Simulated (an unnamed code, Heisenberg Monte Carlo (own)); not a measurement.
# From J_ij to an ordering temperature, by hand: NaNiO2

The couplings of NaNiO2 come from one DFT run. What ordering temperature do they give in mean field, and can the program's values be reproduced by hand?

Main program and level: unnamed code; PBEsol with U = 6 eV on Ni d; plane-wave spin-polarised DFT, collinear, default PAW files, exchange couplings from one run's states.

In doubt: couplings from runs with rigid moments are approximate, which bears on exchange couplings and what follows from them.

## 1. Set-up

The structure is trigonal, space group R-3m (No. 166). Conventional cell: a = 2.945 Å, b = 2.945 Å, c = 15.519 Å, α = 90.00°, β = 90.00°, γ = 120.00°. Nearest to Na lie 6 O at 2.33 Å. Nearest to Ni lie 6 O at 1.97 Å. Nearest to O lie 3 Ni at 1.97 Å and 3 Na at 2.33 Å. Farther neighbours and most contacts between anions are not listed.

## 2. Given

Input file input.yaml:

```yaml
crystal:
  lattice:
    - [1.4725919176, 0.85020134, 5.1728483878]
    - [-1.4725919176, 0.85020134, 5.1728483878]
    - [0.0, -1.70040268, 5.1728483878]
  atoms:
    - { symbol: Na, position: [0.5, 0.5, 0.5] }
    - { symbol: Ni, position: [0.0, 0.0, 0.0], spin: 1.2 }
    - { symbol: O, position: [0.26896567, 0.26896567, 0.26896567] }
    - { symbol: O, position: [0.73103433, 0.73103433, 0.73103433] }
magnetization:
  spin_polarized: true
kpoints:
  mp_grid: { grid: [10, 10, 10] }
  band_path:
    path:
      - [0.0, 0.0, 0.0]
      - [0.5, 0.5, 0.5]
      - [0.8153242001, 0.1846757999, 0.5]
      - [0.5, -0.1846757999, 0.1846757999]
      - [0.5, 0.0, 0.0]
      - [0.0, 0.0, 0.0]
      - [0.3423379, -0.3423379, 0.0]
    npoints: 11
hamiltonian:
  xc: pbesol
  hubbard:
    sites: [{ species: Ni, l: d, u_eff: 6.0, starting_ns: occupation_matrices }]
    projectors: ortho-atomic
scf:
  occupations: { method: fermi_dirac, width: 0.05 }
  lower_state_search: "off"
output:
  write_bands: true
  eigenstates:
    nscf_kmesh: { grid: [10, 10, 10] }
    top_band: c30
    exchange_couplings: { magnetic: [{ species: Ni }] }
checkpoint:
  read: ground.run
```

Started as:

```console
$ dft run input.yaml --threads 4 --pin off --max-ram 8192MiB --backend cpu --events-out ev --progress --plain --runs-dir out
```

Numbers of over 12 decimals in the logs are rounded to 6 here.

Output:

```text
[...]
k-point 0 ↑: bands = [... 16 lower, 8.0585, 8.1995, 8.1995, 9.9666, 9.9666, 13.6289, 17.5325, 19.7203, ... 1 higher]
  k-point 1 ↑: bands = [... 16 lower, 7.8678, 8.1474, 8.1628, 9.6045, 9.9064, 14.1229, 17.9498, 19.8651, ... 1 higher]
  k-point 2 ↑: bands = [... 16 lower, 7.4266, 7.9685, 8.2110, 8.8378, 9.8160, 15.2486, 18.7754, 20.2684, ... 1 higher]
  k-point 115 ↓: bands = [... 16 lower, 7.6091, 7.8473, 7.8473, 12.6128, 12.6128, 15.6544, 16.3258, 19.2568, ... 1 higher]
Occupation matrices written to <dir>
[key lines of the parts left out:]
SCF converged after 22 iterations
Magnetization: 1.0000 μB (20.0000 up, 19.0000 down)
Free energy (F): -8399.711678 eV
Fermi energy:    9.329358 eV
```

The job ended after 5 min (4 threads of Arm Neoverse N1, shared host; peak memory 1.2 GiB).

This run about the ferromagnetic state, at constrained moments, gave the couplings below. The convention is E = −Σ J_ij e_i·e_j over ordered pairs of unit vectors, so every pair counts twice and J > 0 favours parallel moments. The Ni atoms that carry the moments see the same couplings, so one of them stands for all; s is +1 for neighbours whose moment is parallel in this state and −1 for opposed ones.

```csv
distance (Å),neighbours z,s,J (meV)
2.95,6,+1,4.39
5.10,6,+1,-0.12
5.45,6,+1,-0.00158
5.89,6,+1,4.03
6.19,6,+1,0.602
```

Shells beyond 6.19 Å are left out: from this cut on the running sum stays, over the next shells, within 2.5 % of the sum out to 11.6 Å, so closeness to the program's value is partly built in; the exercise shows the formula.

## 3. Mean-field temperature

In mean field each spin sees h = 2 J₀ m along its own direction, with J₀ = Σ z s J (the 2 comes from counting each pair twice). For classical unit spins m = coth x − 1/x with x = h/k_BT, which is x/3 for small x, so order sets in at k_BT = 2 J₀/3.

| distance (Å) | z × s × J | term (meV) | running J₀ (meV) | 2 J₀/3k_B (K) |
| --- | --- | --- | --- | --- |
| 2.95 | 6 × (+1) × (4.39) | 26.3 | 26.3 | 204 |
| 5.10 | 6 × (+1) × (-0.12) | -0.72 | 25.6 | 198 |
| 5.45 | 6 × (+1) × (-0.00158) | -0.00948 | 25.6 | 198 |
| 5.89 | 6 × (+1) × (4.03) | 24.2 | 49.8 | 385 |
| 6.19 | 6 × (+1) × (0.602) | 3.61 | 53.4 | 413 |

With k_B = 0.08617 meV/K: T = 2 × 53.40 / (3 × 0.08617) = 413 K. The program, summing all shells, gives 415 K.

## 4. Spin waves

A small precession e_i ∝ exp(iq·R_i) about the ferromagnet obeys ħω(q) = (2g/μ)[J(0) − J(q)], without damping, with g = 2, μ = 0.9996 the moment in Bohr magnetons that a rotation carries, and J(q) = Σ J cos(q·R). At the point S0, q = (0.342, -0.342, 0.000) in fractions of the reciprocal vectors:

| distance (Å) | z | Σ cos(q·R) | (z − Σ cos) × J (meV) |
| --- | --- | --- | --- |
| 2.95 | 6 | -2.99 | 39.5 |
| 5.10 | 6 | 5.94 | -0.00684 |
| 5.45 | 6 | -0.19 | -0.00978 |
| 5.89 | 6 | -2.96 | 36.1 |
| 6.19 | 6 | 0.40 | 3.37 |

The sum is 78.9 meV, so ħω = 4 × 78.93 / 0.9996 = 316 meV. The program's branch has 317 meV there.

## 5. Energies of other orders

The energy of a collinear order is −Σ z s J a spin, with the signs s of that order. Summed by program over every pair out to 11.6 Å, against the free energies of self-consistent runs at a smearing of 0.05 eV (meV a magnetic atom, above «ferro +»; q in fractions of the reciprocal vectors of the smallest cell):

| typed order | from the couplings | self-consistent | largest moment (μB) |
| --- | --- | --- | --- |
| antiferro q=(1/2,1/2,1/2) +− | 8.48 | 9.24 | 1.23 |
| antiferro q=(0,1/2,1/2) +− | 34.7 | 44.7 | 1.24 |
| antiferro q=(0,0,1/2) +− | 40.9 | 48.1 | 1.24 |

## 6. Results

```json
{
 "J₀ from the table": "53.4 meV",
 "mean-field temperature by hand": "413 K",
 "mean-field temperature of the program": "415 K",
 "magnon at S0, by hand and by the program": "316 and 317 meV"
}
```

What this shows: The table gives J₀ = 53.4 meV and a mean-field temperature of 413 K, 0.47 % from the program's value. Summed by distance, the neighbours at 2.95 Å support the order most, with 26.3 meV. The couplings miss the energies of the other orders by up to 22 %; leaving out the last 1 Å of pairs moves the sums by up to 0.241 meV. Fluctuations lower the estimate: 324 K by Tyablikov and 306 K by Monte Carlo (own code), smoothed heat-capacity peak, against 415 K in mean field.

**Limits.** In sibling runs with other settings (the kind of rotation, the Hubbard U, the functional and Hund's J; 2 of 7 at rigid moments) the mean-field temperature, where this order stays the lowest by its couplings, runs from 314 to 504 K; it is not, or not firmly, in 1 (U = 0). This exercise is set only for crystals whose listed pairs give the program's mean-field value within 4 %, so that agreement is no test of the method. Temperatures are for classical spins of fixed length. The cell is a computed entry of a database, at its computed volume; whether it is the phase that this substance takes at low temperature was not checked, so the results belong to this structure alone. Left out of this account: 1 Monte Carlo run that failed a check (kept pairs that miss the full mean field or do not join the spins in all directions, a cold end out of equilibrium, or a doubtful anisotropy). The program's own search for lower states was off in the run that this rests on. This state has no gap, for one spin at least. Whether the real crystal is a metal was not checked: correlation or a distortion that this level or cell lacks can open a gap in such compounds, and a U can create order in a metal.

[Logs and program files are shortened in this print: banners, set-up blocks, solver, clock and traceback lines can be left out without a mark of their own.]

[Logs are printed without paths, hosts, clocks, repeated set-up lines and the standing remarks that a program may print on its own settings, such as how far it seeks lower states.]

[Hosts, paths, dates, database ids (printed as entryN), source tags and the programs' standing remarks are cut or masked in the printed files.]

[Where a cell is said to come from a database of computed structures, the database is the Materials Project.]
